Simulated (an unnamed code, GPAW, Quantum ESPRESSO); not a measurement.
# Simulated XPS, UPS and emission spectra of NaScSe2, part 3 of 9

Wanted: projected DOS of NaScSe2, weighted into photoemission and X-ray emission spectra, at several levels of theory.

unnamed code, Quantum ESPRESSO 7.5 and GPAW 26.7.0; DFT, PBE, plane-wave PAW, default files, scalar-relativistic (the session's first sound run).

So far. Step 2 (Self-consistent run, DOS and bands): At this level the gap is 1.27 eV on the path. Step 4 (With LDA): At this level the gap is 1.15 eV on the path.

## 5. A coarser DOS mesh

This step: DFT, PBE, plane-wave PAW, default files, scalar-relativistic (unnamed code).

A coarser mesh is cheaper; this run shows what it does to the DOS.

Input file input.yaml:

```yaml
crystal:
  lattice:
    - [1.9595499654, 1.1313467, 6.90267]
    - [-1.9595499654, 1.1313467, 6.90267]
    - [0.0, -2.2626934, 6.90267]
  atoms:
    - { symbol: Se, position: [0.76042, 0.76042, 0.76042] }
    - { symbol: Se, position: [0.23958, 0.23958, 0.23958] }
    - { symbol: Sc, position: [0.5, 0.5, 0.5] }
    - { symbol: Na, position: [0.0, 0.0, 0.0] }
kpoints:
  mp_grid: { grid: [8, 8, 8] }
scf:
  occupations: { method: fermi_dirac, width: 0.02 }
  n_extra_bands: 12
hamiltonian:
  xc: pbe
  pseudopotentials: { kind: paw }
output:
  forces: true
  stress: true
  dos:
    projected: true
    de: 0.05
    e_range: [-28, 12]
    nscf_kmesh: { grid: [8, 8, 8] }
```

Launch:

```console
> dft run input.yaml --threads 2 --pin off --max-ram 6144MiB --backend cpu --events-out ev --progress --plain --runs-dir out
```

Numbers of over 12 decimals in the logs are rounded to 6 here.

What it wrote:

```text
[...]
Crystal: 4 atoms, lattice volume = 91.816 Å³
Basis set: ecut = 420 eV, 1799 PW (Γ), FFT grids on a1−a3, a2−a3, a3, exchange–correlation on 54×54×100 points (8 copies of the dense FFT grid, shifted against one another)
Bands: 38, of which v1, the nominal top of the filled ones, is band 26 counted from 1 (25 counted from 0)
Symmetry: 12 space group operations
[...]
k-points: 65 of 512
[...]
SCF iter   1: F=—  HF=-14566.740668 eV  |F-HF|=—  |Δ(HF+E_count)|=         —  Δρ=6.55e-4  dr2=3.36e-4  ethr=1.77e-3  ⟨swp⟩=5.9  Hψ=9565  notcnv=0  defer=6
[...]
SCF iter   6: F=-14566.741135 eV  HF=-14566.741135 eV  |F-HF|=2.51e-8  |Δ(HF+E_count)|=   1.75e-7  Δρ=7.45e-6  dr2=5.12e-8  ethr=1.92e-10  ⟨swp⟩=6.5  Hψ=10875  notcnv=0
SCF 1 converged in 6 iterations: F = -14566.741135 eV  dr2 = 5.12e-8
[...]
SCF converged after 6 iterations
Free energy (F): -14566.741135 eV
[...]
Internal energy: -14566.741135 eV  (E = F + TS)
E sigma→0 (E₀):  -14566.741135 eV
Fermi energy:    7.877751 eV
[...]
--- Forces (eV/Å), atoms counted from 1 ---
  atom   1  Se    -0.00000000     0.00000000    -0.06208733
  atom   2  Se     0.00000000    -0.00000000     0.06208733
  atom   3  Sc     0.00000000     0.00000000     0.00000000
  atom   4  Na    -0.00000000     0.00000000    -0.00000000
  max |Σ_I F_I| component: 2.89e-19 eV/Å
--- Stress (GPa, compression-positive) ---
        0.988541       0.000000      -0.000000
        0.000000       0.988541       0.000000
       -0.000000       0.000000       1.033489
  P = ⅓ Tr σ = 1.0035 GPa (10.035 kbar)
--- Band table (eV; the first three rows and the last of 65) ---
  k-point 0: bands = [... 22 lower, 5.5022, 6.8015, 7.2414, 7.2414, 9.1753, 9.1753, 9.3955, 10.6907, ... 8 higher]
  k-point 1: bands = [... 22 lower, 5.5212, 6.3456, 6.8839, 6.9513, 9.1756, 9.4536, 9.5303, 10.6572, ... 8 higher]
  k-point 2: bands = [... 22 lower, 4.9923, 5.5511, 6.4742, 6.5649, 8.9995, 9.8283, 9.8667, 10.5636, ... 8 higher]
  k-point 64: bands = [... 22 lower, 5.5419, 5.5419, 7.1435, 7.1435, 9.1841, 9.1841, 9.5581, 11.2997, ... 8 higher]
```

The job ended after 11 s (2 threads of Arm Neoverse V1, shared host; peak memory 0.52 GiB; 21 s of CPU time).

Numbers from this step:

| Item | Value |
| --- | --- |
| free energy | -14566.7411 eV |
| Fermi energy | 7.878 eV |
| pressure | 1.004 GPa |
| gap on the k-mesh | 1.270 eV |
| share of occupied states in no projected shell | 0.0052 of the occupied states in the window |

The DOS has structure finer than the step of the table below, so its rows give means over 1 eV, whole bins alone (the curve runs from -24.7 to 8.51 eV). Peaks (eV: height): total -23.2: 60, -11.7: 16.0, -1.7: 9.59, 2.8: 10.5; Se 4p -3.2: 5.75, -1.7: 7.31, 3.9: 1.56; Se 4s -11.7: 14.6; Sc 3d -1.7: 2.07, 1.9: 4.53, 2.8: 9.47, 3.9: 4.38; Sc 4s -3.5: 0.392, 6.3: 0.331, 7.1: 0.322, 8.1: 0.345.

* holds the states left over by the projection beside any projected weight of its own, shared among the starred shells. Table of DOS by E, zero at the valence-band maximum; means over each step; 7 of 9 lines; values in states/eV/cell:

| E (eV) | total | Se 4p | Se 4s | Sc 3d | Sc 4s | Na 3s | Sc 4p* |
| --- | --- | --- | --- | --- | --- | --- | --- |
| -24 | 0 | 0 | 0 | 0 | 0 | 0 | 0 |
| -23 | 6.00 | 0.00716 | 0.00133 | 3.8e-4 | 6.8e-4 | 0.00118 | 2.4e-5 |
| -22 | 0 | 0 | 0 | 0 | 0 | 0 | 0 |
| -21 | 0 | 0 | 0 | 0 | 0 | 0 | 0 |
| -20 | 0 | 0 | 0 | 0 | 0 | 0 | 0 |
| -19 | 0 | 0 | 0 | 0 | 0 | 0 | 0 |
| -18 | 0 | 0 | 0 | 0 | 0 | 0 | 0 |
| -17 | 0 | 0 | 0 | 0 | 0 | 0 | 0 |
| -16 | 0 | 0 | 0 | 0 | 0 | 0 | 0 |
| -15 | 0 | 0 | 0 | 0 | 0 | 0 | 0 |
| -14 | 0 | 0 | 0 | 0 | 0 | 0 | 0 |
| -13 | 0.0516 | 2.7e-4 | 0.0342 | 5.5e-5 | 0.0123 | 0.00477 | 4.8e-5 |
| -12 | 3.92 | 0.0169 | 3.39 | 0.158 | 0.202 | 0.123 | 0.0162 |
| -11 | 0.0331 | 6.5e-5 | 0.0305 | 0.00219 | 4.9e-5 | 1.7e-4 | 1.3e-4 |
| -10 | 0 | 0 | 0 | 0 | 0 | 0 | 0 |
| -9 | 0 | 0 | 0 | 0 | 0 | 0 | 0 |
| -8 | 0 | 0 | 0 | 0 | 0 | 0 | 0 |
| -7 | 0 | 0 | 0 | 0 | 0 | 0 | 0 |
| -6 | 0 | 0 | 0 | 0 | 0 | 0 | 0 |
| -5 | 0 | 0 | 0 | 0 | 0 | 0 | 0 |
| -4 | 0.980 | 0.710 | 0.0127 | 0.108 | 0.106 | 0.0387 | 0.00227 |
| -3 | 3.15 | 2.51 | 0.0504 | 0.315 | 0.134 | 0.108 | 0.0263 |
| -2 | 4.64 | 3.64 | 0.0268 | 0.834 | 0.0349 | 0.0427 | 0.0333 |
| -1 | 2.94 | 2.60 | 0.0183 | 0.247 | 0.0106 | 0.0192 | 0.0273 |
| 0 | 0.289 | 0.271 | 2.0e-4 | 0.0142 | 2.0e-4 | 4.7e-4 | 0.00193 |
| 1 | 0.105 | 0.00763 | 4.8e-4 | 0.0882 | 0.00147 | 0.00244 | 0.00252 |
| 2 | 2.86 | 0.227 | 0.0132 | 2.46 | 0.0277 | 0.0527 | 0.0401 |
| 3 | 4.16 | 0.365 | 0.0796 | 3.42 | 0.0392 | 0.168 | 0.0450 |
| 4 | 2.93 | 0.636 | 0.114 | 1.87 | 0.0146 | 0.0911 | 0.103 |
| 5 | 1.05 | 0.110 | 0.0567 | 0.0763 | 0.119 | 0.325 | 0.180 |
| 6 | 2.53 | 0.223 | 0.0617 | 0.112 | 0.291 | 0.423 | 0.709 |
| 7 | 2.57 | 0.148 | 0.0279 | 0.0873 | 0.218 | 0.209 | 0.942 |
| 8 | 2.93 | 0.125 | 0.0203 | 0.0511 | 0.251 | 0.0887 | 1.19 |

## 6. Quantum ESPRESSO: self-consistent run

This step: DFT, PBE, plane waves, ultrasoft GBRV pseudopotentials, scalar-relativistic (Quantum ESPRESSO 7.5).

The main run's cell is run in Quantum ESPRESSO, with other potentials, to see which digits hang on the program.

Input file scf.in:

```
&control
  calculation = 'scf'
  prefix = 'pes'
  outdir = './tmp'
  pseudo_dir = './pp'
  tprnfor = .true.
  tstress = .true.
/
&system
  ibrav = 0
  nat = 4
  ntyp = 3
  ecutwfc = 40.0
  ecutrho = 200.0
  occupations = 'smearing'
  nbnd = 28
  smearing = 'fd'
  degauss = 0.00147
/
&electrons
  conv_thr = 4e-09
  mixing_beta = 0.5
  electron_maxstep = 120
/
ATOMIC_SPECIES
Se 78.9710 se_pbe_v1.uspp.F.UPF
Sc 44.9559 sc_pbe_v1.uspp.F.UPF
Na 22.9898 na_pbe_v1.5.uspp.F.UPF
CELL_PARAMETERS angstrom
 1.959549965 1.131346700 6.902670000
 -1.959549965 1.131346700 6.902670000
 0.000000000 -2.262693400 6.902670000
ATOMIC_POSITIONS crystal
Se 0.760420000 0.760420000 0.760420000
Se 0.239580000 0.239580000 0.239580000
Sc 0.500000000 0.500000000 0.500000000
Na 0.000000000 0.000000000 0.000000000
K_POINTS automatic
8 8 8 0 0 0
```

Launch:

```console
> OMP_NUM_THREADS=1 mpirun -n 2 pw.x -nk 2 -in scf.in > scf.out
```

What it wrote:

```text
Program PWSCF v.7.5 starts

     This program is part of the open-source Quantum ESPRESSO suite
     for quantum simulation of materials; please cite
         "P. Giannozzi et al., J. Phys.:Condens. Matter 21 395502 (2009);
         "P. Giannozzi et al., J. Phys.:Condens. Matter 29 465901 (2017);
         "P. Giannozzi et al., J. Chem. Phys. 152 154105 (2020);
          URL
     in publications or presentations arising from this work. More details at

     Parallel version (MPI & OpenMP), running on       2 processor cores
     Number of MPI processes:                 2
     Threads/MPI process:                     1

     MPI processes distributed on     1 nodes
     14199 MiB available memory on the printing compute node when the environment starts

     Current dimensions of program PWSCF are:
     Max number of different atomic species (ntypx) = 10
     Max number of k-points (npk) =  40000
     Max angular momentum in pseudopotentials (lmaxx) =  4
     Message from routine setup:
     using ibrav=0 with symmetry is DISCOURAGED, use correct ibrav instead

     K-points division:     npool     =       2
     Subspace diagonalization in iterative solution of the eigenvalue problem:
     a serial algorithm will be used

     G-vector sticks info
     --------------------
     sticks:   dense  smooth     PW     G-vecs:    dense   smooth      PW
     Sum        1555    1239    403                29579    21215    3935

     Using Slab Decomposition

     bravais-lattice index     =            0
     lattice parameter (alat)  =      13.7271  a.u.
     unit-cell volume          =     619.6080 (a.u.)^3
     number of atoms/cell      =            4
     number of atomic types    =            3
     number of electrons       =        32.00
     number of Kohn-Sham states=           28
     kinetic-energy cutoff     =      40.0000  Ry
     charge density cutoff     =     200.0000  Ry
     scf convergence threshold =      4.0E-09
     mixing beta               =       0.5000
     number of iterations used =            8  plain     mixing
     Exchange-correlation=  SLA  PW   PBX  PBC
                           (   1   4   3   4   0   0   0)

     celldm(1)=  13.727093  celldm(2)=   0.000000  celldm(3)=   0.000000
     celldm(4)=   0.000000  celldm(5)=   0.000000  celldm(6)=   0.000000

     crystal axes: (cart. coord. in units of alat)
               a(1) = (   0.269759   0.155746   0.950249 )
               a(2) = (  -0.269759   0.155746   0.950249 )
               a(3) = (   0.000000  -0.311491   0.950249 )

     reciprocal axes: (cart. coord. in units 2 pi/alat)
               b(1) = (  1.853503  1.070121  0.350785 )
               b(2) = ( -1.853503  1.070121  0.350785 )
               b(3) = (  0.000000 -2.140241  0.350785 )

     PseudoPot. # 1 for Se read from file:
     ./pp/se_pbe_v1.uspp.F.UPF
     Pseudo is Ultrasoft + core correction, Zval =  6.0
     Generated by new atomic code, or converted to UPF format
     Using radial grid of  877 points,  6 beta functions with:
                l(1) =   0
                l(2) =   0
                l(3) =   1
                l(4) =   1
                l(5) =   2
                l(6) =   2
     Q(r) pseudized with  8 coefficients,  rinner =    1.300   1.300   1.300
                                                       1.300   1.300

     PseudoPot. # 2 for Sc read from file:
     ./pp/sc_pbe_v1.uspp.F.UPF
     Pseudo is Ultrasoft + core correction, Zval = 11.0
     Generated by new atomic code, or converted to UPF format
     Using radial grid of  849 points,  6 beta functions with:
                l(1) =   0
                l(2) =   0
                l(3) =   1
                l(4) =   1
                l(5) =   2
                l(6) =   2
     Q(r) pseudized with  6 coefficients,  rinner =    1.200   1.200   1.200
                                                       1.200   1.200

     PseudoPot. # 3 for Na read from file:
     ./pp/na_pbe_v1.5.uspp.F.UPF
     Pseudo is Ultrasoft, Zval =  9.0
     Generated by new atomic code, or converted to UPF format
     Using radial grid of  819 points,  5 beta functions with:
                l(1) =   0
                l(2) =   0
                l(3) =   1
                l(4) =   1
                l(5) =   2
     Q(r) pseudized with  8 coefficients,  rinner =    1.250   1.250   1.250
                                                       1.250   1.250

     atomic species   valence    mass     pseudopotential
     Se                6.00    78.97100     Se( 1.00)
     Sc               11.00    44.95590     Sc( 1.00)
     Na                9.00    22.98980     Na( 1.00)

     12 Sym. Ops., with inversion, found

   Cartesian axes

     site n.     atom                  positions (alat units)
         1        Se     tau(   1) = (   0.0000000   0.0000000   2.1677650  )
         2        Se     tau(   2) = (  -0.0000000   0.0000000   0.6829820  )
         3        Sc     tau(   3) = (   0.0000000   0.0000000   1.4253735  )
         4        Na     tau(   4) = (   0.0000000   0.0000000   0.0000000  )

     number of k points=    65  Fermi-Dirac smearing, width (Ry)=  0.0015
                       cart. coord. in units 2pi/alat
        k(    1) = (   0.0000000   0.0000000   0.0000000), wk =   0.0039062
        k(    2) = (   0.0000000  -0.2675302   0.0438482), wk =   0.0234375
        k(    3) = (   0.0000000  -0.5350603   0.0876963), wk =   0.0234375
        k(    4) = (   0.0000000  -0.8025905   0.1315445), wk =   0.0234375
        k(    5) = (   0.0000000   1.0701206  -0.1753926), wk =   0.0117188
        k(    6) = (  -0.2316879  -0.1337651   0.0876963), wk =   0.0234375
        k(    7) = (  -0.2316879  -0.4012952   0.1315445), wk =   0.0468750
        k(    8) = (  -0.2316879  -0.6688254   0.1753926), wk =   0.0468750
        k(    9) = (  -0.2316879   1.2038857  -0.1315445), wk =   0.0468750
        k(   10) = (  -0.2316879   0.9363555  -0.0876963), wk =   0.0468750
        k(   11) = (  -0.2316879   0.6688254  -0.0438482), wk =   0.0468750
        k(   12) = (  -0.2316879   0.4012952   0.0000000), wk =   0.0234375
        k(   13) = (  -0.4633758  -0.2675302   0.1753926), wk =   0.0234375
        k(   14) = (  -0.4633758  -0.5350603   0.2192408), wk =   0.0468750
        k(   15) = (  -0.4633758   1.3376508  -0.0876963), wk =   0.0468750
        k(   16) = (  -0.4633758   1.0701206  -0.0438482), wk =   0.0468750
[...]
k(   58) = (   1.3901275   0.2675302  -0.1753926), wk =   0.0234375
        k(   59) = (   1.1584396   0.6688254  -0.1753926), wk =   0.0234375
[...]
k =-0.2317 0.9364-0.0877 (  2639 PWs)   bands (ev):

[...]
12.9922  14.1906  14.9733  15.5618

          k =-0.2317 0.6688-0.0438 (  2651 PWs)   bands (ev):

[...]
13.9294  14.4235  14.6268  15.2599

          k =-0.2317 0.4013 0.0000 (  2653 PWs)   bands (ev):

[...]
14.1326  14.3029  15.2990  15.3683

          k =-0.4634-0.2675 0.1754 (  2651 PWs)   bands (ev):

[...]
14.4988  14.6579  15.1718  15.5073

          k =-0.4634-0.5351 0.2192 (  2653 PWs)   bands (ev):

[...]
13.9196  14.8246  14.9172  15.0414

          k =-0.4634 1.3377-0.0877 (  2643 PWs)   bands (ev):

[...]
13.9514  14.2374  15.1925  15.6000

          k =-0.4634 1.0701-0.0438 (  2636 PWs)   bands (ev):

[...]
13.9256  14.2026  14.9367  15.5573

          k =-0.4634 0.8026 0.0000 (  2645 PWs)   bands (ev):

[...]
k =-0.6951-0.4013 0.2631 (  2649 PWs)   bands (ev):

[...]
k =-0.6951 1.4714-0.0438 (  2631 PWs)   bands (ev):

[...]
k =-0.6951 1.2039-0.0000 (  2630 PWs)   bands (ev):

[...]
k = 0.9268 0.5351-0.3508 (  2648 PWs)   bands (ev):

[...]
k = 0.0000 0.0000 0.1315 (  2661 PWs)   bands (ev):

[...]
k = 0.0000-0.2675 0.1754 (  2651 PWs)   bands (ev):

[...]
k = 0.0000-0.5351 0.2192 (  2649 PWs)   bands (ev):

[...]
k = 0.0000 1.3377-0.0877 (  2650 PWs)   bands (ev):

[...]
k = 0.0000 1.0701-0.0438 (  2635 PWs)   bands (ev):

[...]
k = 0.0000 0.8026 0.0000 (  2640 PWs)   bands (ev):

[...]
k = 0.0000 0.5351 0.0438 (  2653 PWs)   bands (ev):

[...]
k =-0.2317-0.1338 0.2192 (  2648 PWs)   bands (ev):

[...]
k =-0.2317-0.4013 0.2631 (  2656 PWs)   bands (ev):

[...]
k =-0.2317 1.4714-0.0438 (  2650 PWs)   bands (ev):

[...]
k =-0.2317 1.2039-0.0000 (  2644 PWs)   bands (ev):

[...]
k =-0.2317 0.9364 0.0438 (  2639 PWs)   bands (ev):

[...]
k =-0.2317 0.6688 0.0877 (  2649 PWs)   bands (ev):

[...]
k =-0.4634-0.2675 0.3069 (  2655 PWs)   bands (ev):

[...]
k =-0.4634 1.6052 0.0000 (  2654 PWs)   bands (ev):

[...]
k =-0.4634 1.3377 0.0438 (  2639 PWs)   bands (ev):

[...]
k =-0.4634 1.0701 0.0877 (  2632 PWs)   bands (ev):

[...]
k =-0.4634 0.8026 0.1315 (  2637 PWs)   bands (ev):

[...]
k = 1.1584 0.6688-0.3069 (  2661 PWs)   bands (ev):

[...]
k = 1.1584 0.4013-0.2631 (  2643 PWs)   bands (ev):

[...]
k = 1.1584 0.1338-0.2192 (  2629 PWs)   bands (ev):

[...]
k = 1.1584-0.1338-0.1754 (  2630 PWs)   bands (ev):

[...]
k = 0.9268 0.5351-0.2192 (  2640 PWs)   bands (ev):

[...]
k = 0.9268 0.2675-0.1754 (  2637 PWs)   bands (ev):

[...]
k = 0.6951 0.4013-0.1315 (  2642 PWs)   bands (ev):

[...]
k = 0.0000 0.0000 0.2631 (  2654 PWs)   bands (ev):

[...]
k = 0.0000-0.2675 0.3069 (  2654 PWs)   bands (ev):

[...]
k = 0.0000 1.6052 0.0000 (  2668 PWs)   bands (ev):

[...]
k = 0.0000 1.3377 0.0438 (  2665 PWs)   bands (ev):

[...]
k = 0.0000 1.0701 0.0877 (  2627 PWs)   bands (ev):

[...]
k =-0.2317-0.1338 0.3508 (  2650 PWs)   bands (ev):

[...]
k =-0.2317 1.7389 0.0438 (  2662 PWs)   bands (ev):

[...]
k =-0.2317 1.4714 0.0877 (  2650 PWs)   bands (ev):

[...]
k =-0.2317 1.2039 0.1315 (  2641 PWs)   bands (ev):

[...]
k = 1.3901 0.8026-0.2631 (  2657 PWs)   bands (ev):

[...]
k = 1.3901 0.5351-0.2192 (  2657 PWs)   bands (ev):

[...]
k = 1.3901 0.2675-0.1754 (  2640 PWs)   bands (ev):

[...]
13.8520  14.5986  15.3383  15.5494

          k = 1.1584 0.6688-0.1754 (  2649 PWs)   bands (ev):

[...]
13.3883  14.4387  15.8824  16.1724

          k = 0.0000 0.0000 0.3946 (  2654 PWs)   bands (ev):

[...]
14.2837  14.2837  16.2058  16.2058

          k = 0.0000 1.8727 0.0877 (  2656 PWs)   bands (ev):

[...]
14.0915  14.7825  14.8312  15.3242

          k = 0.0000 1.6052 0.1315 (  2650 PWs)   bands (ev):

[...]
13.7493  14.6858  14.8366  15.1097

          k = 1.6218 0.9364-0.2192 (  2653 PWs)   bands (ev):

[...]
-6.4652  -5.9341   2.7982   3.3907   4.2509   4.6980   5.0337   5.5630
     7.8359   8.1274   8.5124   9.3133   9.8960  11.7437  11.9287  12.4363
    14.0329  14.5858  14.8719  15.5342

          k = 1.6218 0.6688-0.1754 (  2666 PWs)   bands (ev):

   -45.3759 -43.6212 -22.2336 -22.2210 -22.2039 -17.3046 -17.2992 -17.2955
    -6.2848  -5.8717   2.9573   2.9575   4.1768   4.3097   4.8626   5.1200
     7.9929   8.0389   8.7939   9.0905   9.6171  12.2788  12.8916  12.9149
    13.6203  13.8873  13.9987  15.8700

          k = 0.0000 0.0000-0.5262 (  2660 PWs)   bands (ev):

   -45.3761 -43.6228 -22.2391 -22.1975 -22.1975 -17.2975 -17.2971 -17.2971
    -6.5624  -5.9745   2.7211   3.9045   4.2321   4.2321   5.8340   5.8340
     7.8706   7.8706   8.2448   9.9928   9.9928  10.9255  11.4926  12.0159
    14.3191  14.3191  16.2057  16.3599

     the Fermi energy is     6.5279 ev

!    total energy              =    -277.34039542 Ry
     estimated scf accuracy    <          1.3E-09 Ry
     smearing contrib. (-TS)   =      -0.00000000 Ry
     internal energy E=F+TS    =    -277.34039542 Ry

     The total energy is F=E-TS. E is the sum of the following terms:
     one-electron contribution =    -120.81454571 Ry
     hartree contribution      =      69.75796598 Ry
     xc contribution           =     -87.30601290 Ry
     ewald contribution        =    -138.97780280 Ry

     convergence has been achieved in   9 iterations

     Forces acting on atoms (cartesian axes, Ry/au):

     atom    1 type  1   force =    -0.00000000   -0.00000000   -0.00215020
     atom    2 type  1   force =     0.00000000   -0.00000000    0.00215020
     atom    3 type  2   force =     0.00000000   -0.00000000    0.00000000
     atom    4 type  3   force =     0.00000000   -0.00000000    0.00000000

     Total force =     0.003041     Total SCF correction =     0.000069

     Computing stress (Cartesian axis) and pressure

          total   stress  (Ry/bohr**3)                   (kbar)     P=       10.15
   0.00006734  -0.00000000  -0.00000000            9.91       -0.00       -0.00
   0.00000000   0.00006734   0.00000000            0.00        9.91        0.00
   0.00000000  -0.00000000   0.00007239            0.00       -0.00       10.65

     XML data file, charge density, pseudopotentials, collected wavefunctions

     Called by init_run:

     Called by electrons:

     Called by c_bands:

     Called by *egterg:

     Called by h_psi:

     General routines

     Parallel routines

=------------------------------------------------------------------------------=
   JOB DONE.
=------------------------------------------------------------------------------=
```

Numbers from this step:

- free energy: -3773.4083 eV
- Fermi energy: 6.528 eV
- pressure: 1.015 GPa
- gap on the k-mesh: 1.263 eV

At this level the gap is 1.26 eV on the k-mesh of the self-consistent run, which can miss the band edges.

(Continued in part 4 of 9.)

[Logs are printed without paths, hosts, clocks, repeated set-up lines and the standing remarks that a program may print on its own settings, such as how far it seeks lower states.]

[Hosts, paths, dates, database ids (printed as entryN), source tags and the programs' standing remarks are cut or masked in the printed files.]

[Maps of the electrostatic potential energy from the unnamed code leave out the sawtooth potential of an applied field or a dipole correction, so their vacuum need not be flat; work functions include it.]

[Peak lists hold at most the 14 tallest peaks of each spectrum; further lines can be left out.]
